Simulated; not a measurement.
## H_O in TiO2 (Pbcn), charge −1

Wanted: the geometry of H_O at charge −1 in TiO2 (Pbcn), and the states that it brings. We take a cell of 96 host atoms with 1 O taken out and 1 H put in.

Method: plane-wave PAW DFT, r2SCAN and PBEsol; relaxation and single points of a defect supercell at fixed charge in a uniform background.

## 1. The structure

The cell holds 96 atoms: 32 Ti, 63 O and 1 H. Its edges and angles: a = 9.092 Å, b = 11.028 Å, c = 9.789 Å, α = 90.0°, β = 90.0°, γ = 90.0°. It derives from TiO2 (space group Pbcn). Nearest the centre at fractional (0.386, 0.559, 0.540): H47 at 0.00 Å, Ti39 at 1.87 Å, Ti76 at 1.95 Å, Ti62 at 2.10 Å, O54 at 2.58 Å, O94 at 2.66 Å, O17 at 2.76 Å, O41 at 2.76 Å. The cell carries charge −1.

The host's dielectric constants go in as inputs: (8.12, 6.56, 7.66) for the electrons alone, (96.87, 32.60, 88.33) with the ions, computed on the host (DFPT, PBEsol, on the r2SCAN cell), and a cell off the functional's own equilibrium shifts the ionic part.

The cell's shortest repeat is 9.1 Å.

The total moment is held at 2 μB.

## 2. Geometry, r2SCAN

Each atom starts 0.05 Å or so off its site in a random direction. Forces are taken at one point at (¼, ¼, ¼). The cell holds 1 electron more than the neutral one, with a uniform background that keeps it neutral on the whole. The moment is locked at 2 μB to get this spin state; other moments, where tried, are runs of their own.

File qm1_M2.relax/input.yaml:

```yaml
crystal:
  lattice:
    - [9.09219236, 0.0, 0.0]
    - [0.0, 11.02767219, 0.0]
    - [0.0, 0.0, 9.78926936]
  atoms:
    - { symbol: Ti, position: [0.25, 0.33790918, 0.375] }
    - { symbol: Ti, position: [0.0, 0.41209082, 0.125] }
[... 3 atom lines left out ...]
    - { symbol: O, position: [0.11443544, 0.44091944, 0.45958336] }
    - { symbol: O, position: [0.38556456, 0.44091944, 0.29041664] }
[... 1 atom line left out ...]
    - { symbol: O, position: [0.36443544, 0.19091944, 0.29041664] }
[... 2 atom lines left out ...]
    - { symbol: O, position: [0.13556456, 0.19091944, 0.45958336] }
    - { symbol: Ti, position: [0.25, 0.33790918, 0.875] }
    - { symbol: Ti, position: [0.0, 0.41209082, 0.625] }
    - { symbol: Ti, position: [0.25, 0.16209082, 0.625] }
[... 1 atom line left out ...]
    - { symbol: O, position: [0.36443544, 0.30908056, 0.54041664] }
[... 1 atom line left out ...]
    - { symbol: O, position: [0.38556456, 0.44091944, 0.79041664] }
    - { symbol: O, position: [0.13556456, 0.30908056, 0.70958336] }
    - { symbol: O, position: [0.36443544, 0.19091944, 0.79041664] }
[... 3 atom lines left out ...]
    - { symbol: Ti, position: [0.25, 0.83790918, 0.375] }
[... 1 atom line left out ...]
    - { symbol: Ti, position: [0.25, 0.66209082, 0.125] }
    - { symbol: Ti, position: [0.0, 0.58790918, 0.375] }
[... 4 atom lines left out ...]
    - { symbol: O, position: [0.36443544, 0.69091944, 0.29041664] }
    - { symbol: O, position: [0.11443544, 0.55908056, 0.20958336] }
[... 1 atom line left out ...]
    - { symbol: O, position: [0.13556456, 0.69091944, 0.45958336] }
    - { symbol: Ti, position: [0.25, 0.83790918, 0.875] }
[... 1 atom line left out ...]
    - { symbol: Ti, position: [0.25, 0.66209082, 0.625] }
    - { symbol: Ti, position: [0.0, 0.58790918, 0.875] }
    - { symbol: O, position: [0.36443544, 0.80908056, 0.54041664] }
[... 2 atom lines left out ...]
    - { symbol: O, position: [0.13556456, 0.80908056, 0.70958336] }
    - { symbol: O, position: [0.36443544, 0.69091944, 0.79041664] }
    - { symbol: O, position: [0.11443544, 0.55908056, 0.70958336] }
    - { symbol: H, position: [0.38556456, 0.55908056, 0.54041664] }
[... 1 atom line left out ...]
    - { symbol: Ti, position: [0.75, 0.33790918, 0.375] }
    - { symbol: Ti, position: [0.5, 0.41209082, 0.125] }
[... 3 atom lines left out ...]
    - { symbol: O, position: [0.61443544, 0.44091944, 0.45958336] }
[... 1 atom line left out ...]
    - { symbol: O, position: [0.63556456, 0.30908056, 0.20958336] }
[... 3 atom lines left out ...]
    - { symbol: O, position: [0.63556456, 0.19091944, 0.45958336] }
[... 1 atom line left out ...]
    - { symbol: Ti, position: [0.5, 0.41209082, 0.625] }
[... 3 atom lines left out ...]
    - { symbol: O, position: [0.61443544, 0.44091944, 0.95958336] }
[... 1 atom line left out ...]
    - { symbol: O, position: [0.63556456, 0.30908056, 0.70958336] }
[... 4 atom lines left out ...]
    - { symbol: Ti, position: [0.75, 0.83790918, 0.375] }
[... 2 atom lines left out ...]
    - { symbol: Ti, position: [0.5, 0.58790918, 0.375] }
[... 1 atom line left out ...]
    - { symbol: O, position: [0.61443544, 0.94091944, 0.45958336] }
[... 3 atom lines left out ...]
    - { symbol: O, position: [0.61443544, 0.55908056, 0.20958336] }
[... 1 atom line left out ...]
    - { symbol: O, position: [0.63556456, 0.69091944, 0.45958336] }
[... 1 atom line left out ...]
    - { symbol: Ti, position: [0.5, 0.91209082, 0.625] }
    - { symbol: Ti, position: [0.75, 0.66209082, 0.625] }
    - { symbol: Ti, position: [0.5, 0.58790918, 0.875] }
[... 3 atom lines left out ...]
    - { symbol: O, position: [0.63556456, 0.80908056, 0.70958336] }
[... 1 atom line left out ...]
    - { symbol: O, position: [0.61443544, 0.55908056, 0.70958336] }
    - { symbol: O, position: [0.88556456, 0.55908056, 0.54041664] }
    - { symbol: O, position: [0.63556456, 0.69091944, 0.95958336] }
  host:
    repeats: [2, 2, 2]
    atoms:
      - { symbol: Ti, position: [0.5, 0.67581836, 0.75] }
      - { symbol: Ti, position: [0.0, 0.82418164, 0.25] }
      # ... 10 more atoms of the perfect host
total_charge: -1
basis:
  ecutwfc: 500
  xc_grid: 2
hamiltonian:
  xc: r2scan
  pseudopotentials: { kind: paw, paw: { folder: soft_1 } }
kpoints:
  mp_grid: { grid: [1, 1, 1], shift: [0.25, 0.25, 0.25] }
magnetization:
  spin_polarized: true
  initial_magnetization: 2
  spin_locking: { lock_magnetization: hard }
scf:
  occupations: { method: fixed }
  max_iter: 80
output:
  forces: true
  charged_corrections:
    epsilon: [8.12, 6.56, 7.66]
    static_epsilon: [96.87, 32.6, 88.33]
    defect_position: [0.385565, 0.559081, 0.540417]
relax:
  f_tol: 0.02
  max_steps: 80
  random_displacement: { amplitude: 0.05, seed: 6201 }
checkpoint:
  write: "../qm1_M2.relax.run"
  compress: false
  write_wavefunctions: true
  write_every: 100000
```

Run with:

```
dft run input.yaml --threads 4 --pin off --max-ram 15073MiB --backend cpu --events-out ev --progress --plain --runs-dir out
```

Numbers of over 12 decimals in the logs are rounded to 6 here.

The program printed:

```text
[... repeated set-up lines and file paths are left out, and long positions are rounded to six places ...]
Warning: This run holds its total moment fixed (magnetization.spin_locking.lock_magnetization: hard) and mixes its density by anderson or broyden (scf.mixing.algorithm, typed or taken by auto). [...]
Engine: dft, aarch64-unknown-linux-gnu
Pseudopotentials: kind: paw
Pseudopotential: Ti, paw, valence charge 12, recommended cutoff 500 eV (meta_gga), soft_1/Ti.paw
Pseudopotential: O, paw, valence charge 6, recommended cutoff 500 eV (meta_gga), soft_1/O.paw
Pseudopotential: H, paw, valence charge 1, recommended cutoff 500 eV (meta_gga), soft_1/H.paw
Functional definition: r2SCAN
  parameter k0 = 0.174
  parameter k1 = 0.065
  parameter a1 = 4.9479
  exchange = r2scan_x(k0 = k0, k1 = k1, a1 = a1)
  correlation = r2scan_c
Crystal: 96 atoms, lattice volume = 981.528 Å³
Basis set: ecut = 500 eV, 24899 PW (Γ), exchange–correlation on 144×162×144 points (8 copies of the dense FFT grid, shifted against one another)
Bands: 479, of which v1, the nominal top of the filled ones, is band 382 counted from 1 (381 counted from 0)
Symmetry: 1 space group operations
k-points: 1
Non-local potential: Ti, projectors of the file, l = 0: 3, l = 1: 2, l = 2: 3, l = 3: 1
Non-local potential: O, projectors of the file, l = 0: 2, l = 1: 2, l = 2: 1
Non-local potential: H, projectors of the file, l = 0: 2, l = 1: 1
PAW form: soft (Blöchl's): semilocal exchange-correlation on the pseudo side does not see the compensation charge
PAW frozen core: Ti, regenerated for the run's functional (the file was generated under x = pbe(κ = 0.804, μ = 0.219515), c = pbe(β = 0.066725))
PAW frozen core: O, regenerated for the run's functional (the file was generated under x = pbe(κ = 0.804, μ = 0.219515), c = pbe(β = 0.066725))
PAW one-centre angular grid: Ti, 590 points (default); XC on 160 Gauss nodes
PAW one-centre angular grid: O, 302 points (default); XC on 160 Gauss nodes
PAW one-centre angular grid: H, 302 points (default); XC on 160 Gauss nodes
Initial density: superposition of atomic densities (chi_scale 0.1, normalization cell, long waves kept (reshape's long-wave potential 0.29 eV rms))
Starting moments: Σ|m| = 2 μB on 96 of 96 sites
Initial wavefunctions: pseudopotential atomic-orbital guess
Functional: x = r2scan, c = r2scan; τ floored in thin density (d = 2e-4 eV/Å³)
SCF iter   1: F=—  HF=-116111.273467 eV  |F-HF|=—  |Δ(HF+E_count)|=         —  Δρ=4.24e-2 (↑4.24e-2 ↓4.00e-2)  dr2=7.22e1  dr2_τ=2.69e0  dr2_m=8.45e-1  M=2.000 μB ∫|m|=2.122 μB  β_m=1.20  ethr=3.10e-3  ⟨swp⟩=4.0  Hψ=2598  notcnv=0  defer=178
preconditioner: auto → Resta (q_TF=auto, 2.617 Å⁻¹)  ε∞=7.1  [insulator: Δε(μ)=0.233 eV  Ē_g=10.822 eV  n_scr=286 (ndim 8)  ℏωp=26.7 eV  f_vac=0.000  ε∞_Penn≈7.1]
spin=Collinear: Resta preconditioning applied to the charge; magnetization (m = ρ↑ − ρ↓) channel mixes plain (no charge-response kernel on spin).
SCF iter   2: F=—  HF=-116109.934287 eV  |F-HF|=—  |Δ(HF+E_count)|=    1.34e0  Δρ=2.34e-2 (↑2.34e-2 ↓2.30e-2)  dr2=2.02e1  dr2_τ=3.03e-1  dr2_m=2.37e-1  M=2.000 μB ∫|m|=2.157 μB  β_m=1.20  ethr=3.10e-3  ⟨swp⟩=2.0  Hψ=1649  notcnv=0  defer=180  κ⁻¹=1.0e0(r=1)
SCF iter   3: F=—  HF=-116112.227076 eV  |F-HF|=—  |Δ(HF+E_count)|=    2.29e0  Δρ=1.72e-2 (↑1.72e-2 ↓1.56e-2)  dr2=7.60e0  dr2_τ=1.24e-1  dr2_m=1.93e-1  M=2.000 μB ∫|m|=2.237 μB  β_m=1.20  ethr=2.64e-3  ⟨swp⟩=3.0  Hψ=2557  notcnv=0  defer=176  κ⁻¹=1.6e-1(r=2)
SCF iter   4: F=—  HF=-116112.890084 eV  |F-HF|=—  |Δ(HF+E_count)|=   6.63e-1  Δρ=1.17e-2 (↑1.17e-2 ↓1.14e-2)  dr2=3.89e0  dr2_τ=5.85e-2  dr2_m=4.61e-2  M=2.000 μB ∫|m|=2.308 μB  β_m=1.20  ethr=9.94e-4  ⟨swp⟩=3.0  Hψ=1548  notcnv=0  defer=181  κ⁻¹=4.8e-2(r=3)
SCF iter   5: F=—  HF=-116113.325029 eV  |F-HF|=—  |Δ(HF+E_count)|=   4.35e-1  Δρ=6.28e-3 (↑6.28e-3 ↓6.03e-3)  dr2=1.19e0  dr2_τ=1.95e-2  dr2_m=2.07e-2  M=2.000 μB ∫|m|=2.440 μB  β_m=1.20  ethr=5.09e-4  ⟨swp⟩=2.5  Hψ=1637  notcnv=0  defer=177  κ⁻¹=1.4e-2(r=4)
SCF iter   6: F=—  HF=-116113.447903 eV  |F-HF|=—  |Δ(HF+E_count)|=   1.23e-1  Δρ=5.20e-3 (↑5.20e-3 ↓2.42e-3)  dr2=6.19e-1  dr2_τ=8.31e-3  dr2_m=5.18e-2  M=2.000 μB ∫|m|=2.501 μB  β_m=1.20  ethr=1.56e-4  ⟨swp⟩=2.5  Hψ=1630  notcnv=0  defer=181  κ⁻¹=5.3e-3(r=5)
SCF iter   7: F=—  HF=-116113.449348 eV  |F-HF|=—  |Δ(HF+E_count)|=   1.45e-3  Δρ=2.66e-3 (↑2.66e-3 ↓2.04e-3)  dr2=2.06e-1  dr2_τ=3.01e-3  dr2_m=6.55e-3  M=2.000 μB ∫|m|=2.516 μB  β_m=1.20  ethr=8.10e-5  ⟨swp⟩=3.0  Hψ=1410  notcnv=0  defer=190  κ⁻¹=2.5e-3(r=6)
SCF iter   8: F=—  HF=-116113.467871 eV  |F-HF|=—  |Δ(HF+E_count)|=   1.85e-2  Δρ=2.78e-3 (↑2.78e-3 ↓1.31e-3)  dr2=1.50e-1  dr2_τ=2.99e-3  dr2_m=1.60e-2  M=2.000 μB ∫|m|=2.534 μB  β_m=1.20  ethr=2.69e-5  ⟨swp⟩=2.5  Hψ=1636  notcnv=0  defer=185  κ⁻¹=1.5e-3(r=7)
SCF iter   9: F=—  HF=-116113.474023 eV  |F-HF|=—  |Δ(HF+E_count)|=   6.15e-3  Δρ=1.36e-3 (↑1.36e-3 ↓9.65e-4)  dr2=4.40e-2  dr2_τ=7.71e-4  dr2_m=2.16e-3  M=2.000 μB ∫|m|=2.531 μB  β_m=1.20  ethr=1.97e-5  ⟨swp⟩=3.0  Hψ=1503  notcnv=0  defer=190  κ⁻¹=2.3e-4(r=8)
SCF iter  10: F=—  HF=-116113.480395 eV  |F-HF|=—  |Δ(HF+E_count)|=   6.37e-3  Δρ=9.50e-4 (↑9.50e-4 ↓6.02e-4)  dr2=2.00e-2  dr2_τ=3.71e-4  dr2_m=1.25e-3  M=2.000 μB ∫|m|=2.533 μB  β_m=1.20  ethr=5.76e-6  ⟨swp⟩=3.0  Hψ=1510  notcnv=0  defer=190  κ⁻¹=3.8e-4(r=8)
SCF iter  11: F=—  HF=-116113.483054 eV  |F-HF|=—  |Δ(HF+E_count)|=   2.66e-3  Δρ=4.28e-4 (↑4.28e-4 ↓3.21e-4)  dr2=4.57e-3  dr2_τ=7.75e-5  dr2_m=1.85e-4  M=2.000 μB ∫|m|=2.534 μB  β_m=1.20  ethr=2.62e-6  ⟨swp⟩=2.0  Hψ=1501  notcnv=0  defer=190  κ⁻¹=5.2e-4(r=8)
SCF iter  12: F=—  HF=-116113.485377 eV  |F-HF|=—  |Δ(HF+E_count)|=   2.32e-3  Δρ=1.99e-4 (↑1.99e-4 ↓1.78e-4)  dr2=9.86e-4  dr2_τ=1.84e-5  dr2_m=2.44e-5  M=2.000 μB ∫|m|=2.534 μB  β_m=1.20  ethr=5.99e-7  ⟨swp⟩=2.0  Hψ=1665  notcnv=0  defer=190  κ⁻¹=2.2e-4(r=8)
SCF iter  13: F=—  HF=-116113.485507 eV  |F-HF|=—  |Δ(HF+E_count)|=   1.30e-4  Δρ=1.24e-4 (↑1.24e-4 ↓1.09e-4)  dr2=3.17e-4  dr2_τ=7.21e-6  dr2_m=8.83e-6  M=2.000 μB ∫|m|=2.532 μB  β_m=1.20  ethr=1.29e-7  ⟨swp⟩=2.0  Hψ=1246  notcnv=0  defer=190  κ⁻¹=5.5e-5(r=8)
SCF iter  14: F=—  HF=-116113.485598 eV  |F-HF|=—  |Δ(HF+E_count)|=   9.09e-5  Δρ=6.77e-5 (↑6.77e-5 ↓6.22e-5)  dr2=9.83e-5  dr2_τ=2.19e-6  dr2_m=1.26e-6  M=2.000 μB ∫|m|=2.532 μB  β_m=1.20  ethr=4.14e-8  ⟨swp⟩=2.0  Hψ=1494  notcnv=0  defer=190  κ⁻¹=5.5e-5(r=8)
[...]
SCF iter   7: F=—  HF=-116115.437668 eV  |F-HF|=—  |Δ(HF+E_count)|=   6.25e-7  Δρ=7.32e-6 (↑7.32e-6 ↓6.47e-6)  dr2=1.21e-6  dr2_τ=2.38e-8  dr2_m=2.56e-8  M=2.000 μB ∫|m|=2.509 μB  β_m=1.20  ethr=8.02e-10  ⟨swp⟩=2.0  Hψ=1509  notcnv=0  defer=155  κ⁻¹=1.8e-4(r=6)
SCF iter   8: F=—  HF=-116115.437668 eV  |F-HF|=—  |Δ(HF+E_count)|=   1.55e-7  Δρ=5.73e-6 (↑5.73e-6 ↓4.54e-6)  dr2=6.60e-7  dr2_τ=1.28e-8  dr2_m=2.75e-8  M=2.000 μB ∫|m|=2.509 μB  β_m=1.20  ethr=1.58e-10  ⟨swp⟩=2.5  Hψ=1508  notcnv=0  defer=155  κ⁻¹=9.5e-5(r=7)
SCF iter   9: F=—  HF=-116115.437668 eV  |F-HF|=—  |Δ(HF+E_count)|=   9.11e-8  Δρ=3.22e-6 (↑3.22e-6 ↓2.32e-6)  dr2=2.13e-7  dr2_τ=4.47e-9  dr2_m=1.20e-8  M=2.000 μB ∫|m|=2.509 μB  β_m=1.20  ethr=8.64e-11  ⟨swp⟩=2.0  Hψ=1507  notcnv=0  defer=155  κ⁻¹=3.3e-5(r=8)
SCF iter  10: F=—  HF=-116115.437668 eV  |F-HF|=—  |Δ(HF+E_count)|=   3.51e-8  Δρ=2.11e-6 (↑2.11e-6 ↓1.20e-6)  dr2=1.04e-7  dr2_τ=1.81e-9  dr2_m=7.13e-9  M=2.000 μB ∫|m|=2.509 μB  β_m=1.20  ethr=1.31e-11  ⟨swp⟩=3.5  Hψ=2438  notcnv=0  κ⁻¹=1.0e-4(r=8)
SCF iter  11: F=—  HF=-116115.437668 eV  |F-HF|=—  |Δ(HF+E_count)|=   1.04e-8  Δρ=1.25e-6 (↑1.25e-6 ↓6.91e-7)  dr2=3.22e-8  dr2_τ=6.04e-10  dr2_m=2.42e-9  M=2.000 μB ∫|m|=2.509 μB  β_m=1.20  ethr=1.31e-11  ⟨swp⟩=4.0  Hψ=2437  notcnv=0  κ⁻¹=1.1e-4(r=8)
SCF iter  12: F=-116115.437668 eV  HF=-116115.437668 eV  |F-HF|=5.68e-10  |Δ(HF+E_count)|=   1.98e-9  Δρ=5.99e-7 (↑5.99e-7 ↓4.91e-7)  dr2=8.09e-9  dr2_τ=1.61e-10  dr2_m=2.70e-10  M=2.000 μB ∫|m|=2.509 μB  ethr=4.22e-12  ⟨swp⟩=3.0  Hψ=1974  notcnv=0
SCF 11 converged in 12 iterations: F = -116115.437668 eV  dr2 = 8.09e-9
relax step  11: F+E_penalty+E_count = -116115.43766809 eV  Δ(F+E_penalty+E_count) = -6.054e-4 eV  max|allowed force component| = 1.664e-2 eV/Å  Δτ_max = 0.0031 Å  (12 SCF iters, accepted)
NSCF: frozen V_eff on 1 k-points
the band table was solved once a step of the walk had ended and its energy, with any forces and stress, was formed, with the checks that follow a solve (3556 applications of the Hamiltonian). They found nothing against the state; [...]
iter 1 solved again at ethr=1.06e-12 eV; its pass at ethr=3.10e-3 eV (dr2=8.07e-9 eV) is discarded
SCF iter   1: F=—  HF=-116115.437668 eV  |F-HF|=—  |Δ(HF+E_count)|=         —  Δρ=6.00e-7 (↑6.00e-7 ↓4.91e-7)  dr2=8.11e-9  dr2_τ=1.62e-10  dr2_m=2.69e-10  M=2.000 μB ∫|m|=2.509 μB  β_m=1.20  ethr=1.06e-12  ⟨swp⟩=2.0  Hψ=3415  notcnv=0
SCF iter   2: F=-116115.437668 eV  HF=-116115.437668 eV  |F-HF|=3.64e-10  |Δ(HF+E_count)|=  7.71e-10  Δρ=3.87e-7 (↑3.87e-7 ↓3.86e-7)  dr2=4.39e-9  dr2_τ=7.15e-11  dr2_m=7.78e-12  M=2.000 μB ∫|m|=2.509 μB  ethr=1.06e-12  ⟨swp⟩=2.0  Hψ=1678  notcnv=0
SCF 12 converged in 2 iterations: F = -116115.437668 eV  dr2 = 4.39e-9
NSCF: frozen V_eff on 1 k-points
the band table was solved once a step of the walk had ended and its energy, with any forces and stress, was formed, with the checks that follow a solve (2628 applications of the Hamiltonian). They found nothing against the state; [...]
SCF converged after 2 iterations
Stability not checked: this state was not tested for a lower state beside it, because the mixer in use, unlike msr1, does not test its closes by its own steps (another_mixer; see scf.mixing.algorithm and scf.lower_state_search)
Magnetization: 2.0000 μB (383.0000 up, 381.0000 down)
Absolute magnetization: 2.5061 μB (∫|ρ↑−ρ↓|, with the PAW one-centre terms)
Spin contamination: 0.0097 ħ² per cell (⟨S²⟩ above its minimum at these occupations)
Per-site moments (μB) at R_I (Å): [(0.019389, 0.769517), (0.015112, 0.769010), (0.00758313, 0.770948), [... 93 left out ...]
Free energy (F): -116115.437668 eV
Harris-Foulkes:  -116115.437668 eV  (|F-HF|=3.64e-10)
Internal energy: -116115.437668 eV  (E = F + TS)
E sigma→0 (E₀):  -116115.437668 eV
Fermi energy:    11.518483 (↑ 11.518483, ↓ 8.393014) eV
--- Per-component energies (eV) ---
  E_band       = -6849.472752
  E_kinetic    = 19671.372680
  E_local      = -49717.554479  (includes V_loc(G=0)·N_el)
  E_nonlocal   = 5053.015554
  E_hartree    = 18758.250870
  E_xc         = -8136.865602
  E_vxc        = -11690.667860  (∫ρ·V_xc dr)
  E_paw        = -43915.412200  (= ΣΔE_a)
  E_vpaw       = -8429.362667  (= ΣTr[D̂ρ^β])
  E_aug_tail   = 0.016298  (compensation charges beyond the density's cutoff)
  E_vtau       = 747.205823  (kinetic-family band-sum trace: ∫τ·v_τ [+ j·A + Jᵃ·Aᵃ] dr)
  E_ewald      = -57818.137894
  E_core_change = -10.122895  (= ΣΔE_core)
  E_smearing   = -0.000000  (= −TS)
  E_closure    = 0.000000  (closes the sum)
  E_deformation_potential = -19.075989  (in the stress; not in F)
  Σ components = -116115.437668   (vs F -116115.437668, Δ=0.00e0)
--- Forces (eV/Å), atoms counted from 1 ---
  atom   1  Ti    -0.00303515     0.00511909     0.00050917
  atom   2  Ti     0.00725867     0.00535838     0.00081033
  [... 4 atoms left out ...]
  atom   7  O      0.00812726     0.00604826    -0.00006399
  [... 9 atoms left out ...]
  atom  17  O      0.00336176     0.00122711     0.00245307
  [... 1 atom left out ...]
  atom  19  O      0.00457872     0.00418086     0.00075393
  [... 19 atoms left out ...]
  atom  39  Ti    -0.01219878    -0.00642974     0.00275536
  [... 1 atom left out ...]
  atom  41  O      0.00575280     0.00195332     0.00678865
  [... 5 atoms left out ...]
  atom  47  H      0.00056969     0.00060142    -0.00004349
  [... 6 atoms left out ...]
  atom  54  O      0.00604290    -0.00100121    -0.00441586
  [... 7 atoms left out ...]
  atom  62  Ti    -0.00049030    -0.00339277    -0.00063447
  [... 13 atoms left out ...]
  atom  76  Ti    -0.00461495    -0.00942957     0.00505177
  [... 17 atoms left out ...]
  atom  94  O     -0.00387098    -0.00701568     0.00323385
  [... 2 atoms left out ...]
  max |Σ_I F_I| component: 7.53e-3 eV/Å
--- Charged-cell corrections in eV (Makov–Payne, q = -1.000 e, ε = [96.870, 32.600, 88.330]) ---
  F (periodic)     = -116115.437668  (uncorrected; the corrections below are reported, never added to it)
  E_corr1          = +0.025420  (monopole, q²α_M/2ε̄L, of the cell on which ε is isotropic)
  F Makov-Payne    = -116115.412248  (F + E_corr1; no measured alignment; for a localised charge, not one spread in a band: unchecked)
  no potential alignment in this run, which stands beside a crystal: run the host's input off dft write-host-input, and read the two finished runs by dft place-levels (neither reads a slab, a wire or a sheet, whose cell leaves a vacuum)
--- Band table (eV) ---
  k-point 0 ↑: bands = ["-50.0609", "-50.0550", "-50.0419", "-50.0385", [... 471 left out ...] "13.6088", "13.6347", "14.1078", "14.1447"]
  k-point 0 ↓: bands = ["-50.0470", "-50.0432", "-50.0202", "-50.0166", [... 471 left out ...] "13.7269", "13.8459", "14.1802", "14.2182"]
--- Relaxed structure (11 steps of the walk, 11 accepted, 0 SCFs on fresh bases) ---
  F+E_penalty+E_count = -116115.43766809 eV   max|allowed force component| = 1.664e-2 eV/Å
  atoms:
    - { symbol: Ti, position: [0.250879, 0.337513, 0.376727] }
    - { symbol: Ti, position: [0.001296, 0.412630, 0.126584] }
    [... 4 atoms left out ...]
    - { symbol: O, position: [0.384469, 0.441650, 0.292122] }
    [... 9 atoms left out ...]
    - { symbol: O, position: [0.364228, 0.311863, 0.541537] }
    [... 1 atom left out ...]
    - { symbol: O, position: [0.384586, 0.441111, 0.789000] }
    [... 19 atoms left out ...]
    - { symbol: Ti, position: [0.239626, 0.675639, 0.633010] }
    [... 1 atom left out ...]
    - { symbol: O, position: [0.364973, 0.807306, 0.541110] }
    [... 5 atoms left out ...]
    - { symbol: H, position: [0.386560, 0.560291, 0.542209] }
    [... 6 atoms left out ...]
    - { symbol: O, position: [0.613945, 0.440510, 0.460350] }
    [... 7 atoms left out ...]
    - { symbol: Ti, position: [0.504368, 0.410681, 0.628644] }
    [... 13 atoms left out ...]
    - { symbol: Ti, position: [0.505586, 0.583517, 0.371986] }
    [... 17 atoms left out ...]
    - { symbol: O, position: [0.611296, 0.557898, 0.706576] }
    [... 2 atoms left out ...]
```

The job ended after 23 min (4 threads of Arm Neoverse V2, shared host; peak memory 6.8 GiB; 1.5 h of CPU time).

The steps of the relaxation:

```tsv
step	energy less that of the first step (eV)	largest force component (eV/Å)
1	0.0000	2.2607
2	-1.4351	1.1157
3	-1.8775	0.2336
4	-1.9165	0.1095
5	-1.9254	0.1206
6	-1.9340	0.1208
7	-1.9430	0.0724
8	-1.9470	0.0722
9	-1.9505	0.0400
10	-1.9514	0.0334
11	-1.9520	0.0166
```

The atoms that moved most (Å, from the sites as typed, ahead of the random displacement, the mean shift of all atoms taken out):

```tsv
atom	dx	dy	dz	length
Ti39	-0.097	0.152	0.073	0.194
Ti37	0.030	-0.067	-0.016	0.076
Ti76	0.048	-0.046	-0.035	0.076
Ti38	-0.051	0.039	-0.031	0.071
O44	-0.044	0.047	-0.011	0.066
Ti62	0.037	-0.013	0.030	0.050
O94	-0.031	-0.011	-0.035	0.048
O45	0.040	-0.006	0.015	0.044
```

The largest force component ends at 0.0166 eV/Å, within the tolerance of 0.02 eV/Å. The energy fell by 1.95 eV, counted from the randomly displaced start.

Neighbours of H47 at the end:

```tsv
atom	distance (Å)
Ti76	2.003
Ti39	2.048
Ti62	2.141
O54	2.581
O94	2.601
O41	2.731
O17	2.747
O19	2.750
O7	2.776
O84	2.783
```

(Part 1 of 2 ends here.)

[Logs are printed without paths, hosts, clocks, repeated set-up lines and the standing remarks that a program may print on its own settings, such as how far it seeks lower states.]

[Hosts, paths, dates, database ids (printed as entryN), source tags and the programs' standing remarks are cut or masked in the printed files.]

[A defect's name tells the site on which it was built; relaxed atoms can leave that site.]

[For some hosts the program warned that the k-mesh of the response run may be too coarse for force constants and the static dielectric constant; such warnings are not shown here.]
